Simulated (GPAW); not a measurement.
**Magnetic state of TiBrO from several starts**

Aim: find out whether TiBrO carries moments, and which collinear order costs least.

Main program and level: GPAW 26.7.0; PBE with U = 3 eV on Ti d; plane waves with GPAW's PAW setups, scalar-relativistic.

This is a report of a sequence of runs, with most program output left out.

## Step 1: The starting structure

Symmetry: Pmmn, No. 59, orthorhombic system. Conventional cell: a = 3.487 Å, b = 3.787 Å, c = 8.529 Å, α = 90.00°, β = 90.00°, γ = 90.00°. Nearest to Ti lie 4 O at 1.95 to 2.24 Å and 2 Br at 2.54 Å. Nearest to Br lie 2 Ti at 2.54 Å. O has 4 Ti at 1.95 to 2.24 Å nearest. Farther neighbours and most contacts between anions are not listed.

## Step 2: Run 1 (ferro ++)

Parallel moments need no larger cell; this start tests for a ferromagnetic state only. A Hubbard term is added for the open shell, at a value in common use.

Contents of order1.py:

```python
import json
import numpy as np
from ase import Atoms
from ase.parallel import paropen, parprint
from gpaw import GPAW

atoms = Atoms(['Ti', 'Ti', 'Br', 'Br', 'O', 'O'],
    cell=[[3.487, 0.0, 0.0],
         [0.0, 3.787, 0.0],
         [0.0, 0.0, 8.529]],
    scaled_positions=[[0.0, 0.5, 0.1108],
         [0.5, 0.0, 0.8892],
         [0.5, 0.5, 0.328],
         [0.0, 0.0, 0.672],
         [0.5, 0.5, 0.945],
         [0.0, 0.0, 0.055]],
    pbc=True,
    magmoms=[1.0, 1.0, 0.0, 0.0, 0.0, 0.0])
atoms.calc = GPAW(mode={'name': 'pw', 'ecut': 700},
    xc='PBE',
    kpts={'size': (8, 6, 4), 'gamma': True},
    occupations={'name': 'fermi-dirac', 'width': 0.05},
    convergence={'density': 1e-05, 'energy': 1e-05},
    maxiter=200,
    setups={'Ti': ':d,3.0'},
    symmetry={'tolerance': 1e-4},
    txt='order1.txt')
e = atoms.get_potential_energy(force_consistent=True)
res = {'free_energy': e, 'energy_sigma0': atoms.get_potential_energy(), 'fermi_energy': atoms.calc.get_fermi_level()}
res['moments'] = atoms.get_magnetic_moments().tolist()
res['total'] = atoms.get_magnetic_moment()
parprint('site moments (muB):', np.round(res['moments'], 3))
parprint(f"total moment: {res['total']:.3f} muB")
parprint(f'free energy: {e:.6f} eV')
atoms.calc.write('order1.gpw')
with paropen('results.json', 'w') as f:
    json.dump(res, f)
```

On the command line:

```console
$ OMP_NUM_THREADS=1 mpirun -n 8 gpaw python order1.py > order1.log
```

It took 75 s on 8 MPI ranks of Arm Neoverse V1, shared host; peak memory 2.3 GiB.

Spin moment in the augmentation sphere by atom:

```
atom  spin moment in the augmentation sphere (μB)
 Ti1                                        0.837
 Ti2                                        0.837
 Br3                                       -0.003
 Br4                                       -0.003
  O5                                       -0.007
  O6                                       -0.007
```

Numbers from this step:

| Quantity | Value |
| --- | --- |
| magnetization | 2 μB |
| final state | ferromagnetic |

After 15 cycles the largest moment stands at 0.837 μB.

## Step 3: Order 2, typed as antiferro +-

An opposed order shows whether the pairs that it reverses prefer unlike signs.

order2.py is the script of step 2 with these lines changed:

```diff
@@ -17,3 +17,3 @@
     pbc=True,
-    magmoms=[1.0, 1.0, 0.0, 0.0, 0.0, 0.0])
+    magmoms=[1.0, -1.0, 0.0, 0.0, 0.0, 0.0])
 atoms.calc = GPAW(mode={'name': 'pw', 'ecut': 700},
@@ -26,3 +26,3 @@
     symmetry={'tolerance': 1e-4},
-    txt='order1.txt')
+    txt='order2.txt')
 e = atoms.get_potential_energy(force_consistent=True)
@@ -34,3 +34,3 @@
 parprint(f'free energy: {e:.6f} eV')
-atoms.calc.write('order1.gpw')
+atoms.calc.write('order2.gpw')
 with paropen('results.json', 'w') as f:
```

On the command line:

```console
$ OMP_NUM_THREADS=1 mpirun -n 8 gpaw python order2.py > order2.log
```

Run time: 72 s. Hardware: 8 MPI ranks; peak memory 2.3 GiB.

Spin moment in the augmentation sphere by atom:

```
atom  spin moment in the augmentation sphere (μB)
 Ti1                                        0.834
 Ti2                                       -0.834
 Br3                                       -0.003
 Br4                                        0.003
  O5                                        0.022
  O6                                       -0.022
```

Numbers from this step:

* magnetization: 0 μB
* final state: antiferromagnetic

It lies 1.57 meV a seeded atom over the first start, and its largest moment is 0.834 μB against 0.837 μB.

## Step 4: Order 3, typed as antiferro q=(0,1/2,0) +-+-

Reversing part of the moments tests the sign of the couplings between them.

The cell is doubled to 12 atoms to hold this order. Its mesh is chosen so that both cells sample the same points.

Contents of order3.py:

```python
import json
import numpy as np
from ase import Atoms
from ase.parallel import paropen, parprint
from gpaw import GPAW

atoms = Atoms(['Ti', 'Ti', 'Ti', 'Ti', 'Br', 'Br', 'Br', 'Br', 'O', 'O', 'O', 'O'],
    cell=[[3.487, 0.0, 0.0],
         [0.0, 7.574, 0.0],
         [0.0, 0.0, 8.529]],
    scaled_positions=[[0.0, 0.25, 0.1108],
         [0.0, 0.75, 0.1108],
         [0.5, 0.0, 0.8892],
         [0.5, 0.5, 0.8892],
         [0.5, 0.25, 0.328],
         [0.5, 0.75, 0.328],
         [0.0, 0.0, 0.672],
         [0.0, 0.5, 0.672],
         [0.5, 0.25, 0.945],
         [0.5, 0.75, 0.945],
         [0.0, 0.0, 0.055],
         [0.0, 0.5, 0.055]],
    pbc=True,
    magmoms=[1.0, -1.0, 1.0, -1.0, 0.0, 0.0, 0.0, 0.0, 0.0, 0.0, 0.0, 0.0])
atoms.calc = GPAW(mode={'name': 'pw', 'ecut': 700},
    xc='PBE',
    kpts={'size': (8, 3, 4), 'gamma': True},
    occupations={'name': 'fermi-dirac', 'width': 0.05},
    convergence={'density': 1e-05, 'energy': 1e-05},
    maxiter=200,
    setups={'Ti': ':d,3.0'},
    symmetry={'tolerance': 1e-4},
    txt='order3.txt')
e = atoms.get_potential_energy(force_consistent=True)
res = {'free_energy': e, 'energy_sigma0': atoms.get_potential_energy(), 'fermi_energy': atoms.calc.get_fermi_level()}
res['moments'] = atoms.get_magnetic_moments().tolist()
res['total'] = atoms.get_magnetic_moment()
parprint('site moments (muB):', np.round(res['moments'], 3))
parprint(f"total moment: {res['total']:.3f} muB")
parprint(f'free energy: {e:.6f} eV')
atoms.calc.write('order3.gpw')
with paropen('results.json', 'w') as f:
    json.dump(res, f)
```

On the command line:

```console
$ OMP_NUM_THREADS=1 mpirun -n 8 gpaw python order3.py > order3.log
```

The job ended after 3.5 min (8 MPI ranks; peak memory 3.6 GiB).

Spin moment in the augmentation sphere by atom:

```
atom  spin moment in the augmentation sphere (μB)
 Ti1                                        0.836
 Ti2                                       -0.836
 Ti3                                        0.836
 Ti4                                       -0.836
 Br5                                       -0.002
 Br6                                        0.002
 Br7                                       -0.002
 Br8                                        0.002
  O9                                        0.007
 O10                                       -0.007
 O11                                        0.007
 O12                                       -0.007
```

This step gave:

```
magnetization : 0 μB
final state   : antiferromagnetic
```

It lies 0.991 meV a seeded atom over the first start, and its largest moment is 0.836 μB against 0.837 μB.

## Step 5: Run 4 (antiferro q=(1/2,0,0) +-+-)

This order needs a doubled cell of 12 atoms. Its mesh is chosen so that both cells sample the same points.

Contents of order4.py:

```python
import json
import numpy as np
from ase import Atoms
from ase.parallel import paropen, parprint
from gpaw import GPAW

atoms = Atoms(['Ti', 'Ti', 'Ti', 'Ti', 'Br', 'Br', 'Br', 'Br', 'O', 'O', 'O', 'O'],
    cell=[[6.974, 0.0, 0.0],
         [0.0, 3.787, 0.0],
         [0.0, 0.0, 8.529]],
    scaled_positions=[[0.0, 0.5, 0.1108],
         [0.5, 0.5, 0.1108],
         [0.25, 0.0, 0.8892],
         [0.75, 0.0, 0.8892],
         [0.25, 0.5, 0.328],
         [0.75, 0.5, 0.328],
         [0.0, 0.0, 0.672],
         [0.5, 0.0, 0.672],
         [0.25, 0.5, 0.945],
         [0.75, 0.5, 0.945],
         [0.0, 0.0, 0.055],
         [0.5, 0.0, 0.055]],
    pbc=True,
    magmoms=[1.0, -1.0, 1.0, -1.0, 0.0, 0.0, 0.0, 0.0, 0.0, 0.0, 0.0, 0.0])
atoms.calc = GPAW(mode={'name': 'pw', 'ecut': 700},
    xc='PBE',
    kpts={'size': (4, 6, 4), 'gamma': True},
    occupations={'name': 'fermi-dirac', 'width': 0.05},
    convergence={'density': 1e-05, 'energy': 1e-05},
    maxiter=200,
    setups={'Ti': ':d,3.0'},
    symmetry={'tolerance': 1e-4},
    txt='order4.txt')
e = atoms.get_potential_energy(force_consistent=True)
res = {'free_energy': e, 'energy_sigma0': atoms.get_potential_energy(), 'fermi_energy': atoms.calc.get_fermi_level()}
res['moments'] = atoms.get_magnetic_moments().tolist()
res['total'] = atoms.get_magnetic_moment()
parprint('site moments (muB):', np.round(res['moments'], 3))
parprint(f"total moment: {res['total']:.3f} muB")
parprint(f'free energy: {e:.6f} eV')
atoms.calc.write('order4.gpw')
with paropen('results.json', 'w') as f:
    json.dump(res, f)
```

On the command line:

```console
$ OMP_NUM_THREADS=1 mpirun -n 8 gpaw python order4.py > order4.log
```

Wall time 4.1 min (8 MPI ranks); peak memory 3.7 GiB; 33 min of CPU time.

This step gave:

```yaml
magnetization: 0 μB
final_state: antiferromagnetic
largest_moment: 0.8235 μB
```

It lies 9.96 meV a seeded atom under the first start, and its largest moment is 0.823 μB against 0.837 μB.

## Step 6: Run 5 (no spin polarisation)

A run without seeds gives the energy of the state without moments.

Contents of nospin.py:

```python
import json
import numpy as np
from ase import Atoms
from ase.parallel import paropen, parprint
from gpaw import GPAW

atoms = Atoms(['Ti', 'Ti', 'Br', 'Br', 'O', 'O'],
    cell=[[3.487, 0.0, 0.0],
         [0.0, 3.787, 0.0],
         [0.0, 0.0, 8.529]],
    scaled_positions=[[0.0, 0.5, 0.1108],
         [0.5, 0.0, 0.8892],
         [0.5, 0.5, 0.328],
         [0.0, 0.0, 0.672],
         [0.5, 0.5, 0.945],
         [0.0, 0.0, 0.055]],
    pbc=True)
atoms.calc = GPAW(mode={'name': 'pw', 'ecut': 700},
    xc='PBE',
    kpts={'size': (8, 6, 4), 'gamma': True},
    occupations={'name': 'fermi-dirac', 'width': 0.05},
    convergence={'density': 1e-05, 'energy': 1e-05},
    maxiter=200,
    setups={'Ti': ':d,3.0'},
    symmetry={'tolerance': 1e-4},
    txt='nospin.txt')
e = atoms.get_potential_energy(force_consistent=True)
res = {'free_energy': e, 'energy_sigma0': atoms.get_potential_energy(), 'fermi_energy': atoms.calc.get_fermi_level()}
parprint(f'free energy: {e:.6f} eV')
atoms.calc.write('nospin.gpw')
with paropen('results.json', 'w') as f:
    json.dump(res, f)
```

On the command line:

```console
$ OMP_NUM_THREADS=1 mpirun -n 8 gpaw python nospin.py > nospin.log
```

Wall time 39 s (8 MPI ranks); peak memory 1.9 GiB.

Numbers from this step:

| Item | Value |
| --- | --- |
| final state | non-magnetic (no spin polarisation) |

It lies 971 meV a seeded atom over the first start.

## Step 7: Ranking

These are free energies at a smearing of 0.05 eV, so its entropy term is in the differences. They are divided by the number of seeded atoms, so that cells of unlike size compare. Wavevectors q in the names are fractions of the reciprocal vectors of the first run's cell.

Orders:

| start | final state | typed order kept | energy over the lowest (meV a seeded atom) | largest site moment (μB) | net moment (μB a primitive cell) | mesh matched | CPU time (s) |
| --- | --- | --- | --- | --- | --- | --- | --- |
| ferro ++ | ferromagnetic | yes | 9.964 | 0.8367 | 2 | yes | 600.5 |
| antiferro +- | antiferromagnetic | yes | 11.54 | 0.834 | 0 | yes | 575 |
| antiferro q=(0,1/2,0) +-+- | antiferromagnetic | yes | 10.96 | 0.8358 | 0 | yes | 1657 |
| antiferro q=(1/2,0,0) +-+- | antiferromagnetic | yes | 0 | 0.8235 | 0 | yes | 1980 |
| no spin polarisation | non-magnetic | - | 981.5 | 0 | 0 | yes | 315 |

## Step 8: What came out

| Quantity | Value |
| --- | --- |
| lowest state found | antiferromagnetic (typed antiferro q=(1/2,0,0) +-+-) |
| largest site moment | 0.823 μB |
| next state | ferromagnetic, 9.96 meV a seeded atom higher |
| run without spin seeds, over the lowest | 981 meV a seeded atom |

**Reading.** The lowest state found is antiferromagnetic, reached from the start antiferro q=(1/2,0,0) +-+-, with moments up to 0.823 μB. The next state costs 10.0 meV a seeded atom. Under a U a spinless open shell is left with part-filled orbitals, which the U penalises, so its energy is no clean measure of what the moments gain. Only 5 starts are shown; other collinear patterns, canted and longer-period orders are not. Under a U a part-filled d shell can order its orbitals; no such lower state was searched for, and the cell's symmetry can forbid it.

[Logs and program files are shortened in this print: banners, set-up blocks, solver, clock and traceback lines can be left out without a mark of their own.]

[Logs are printed without paths, hosts, clocks, repeated set-up lines and the standing remarks that a program may print on its own settings, such as how far it seeks lower states.]

[Hosts, paths, dates, database ids (printed as entryN), source tags and the programs' standing remarks are cut or masked in the printed files.]

[Where a cell is said to come from a database of computed structures, the database is the Materials Project.]
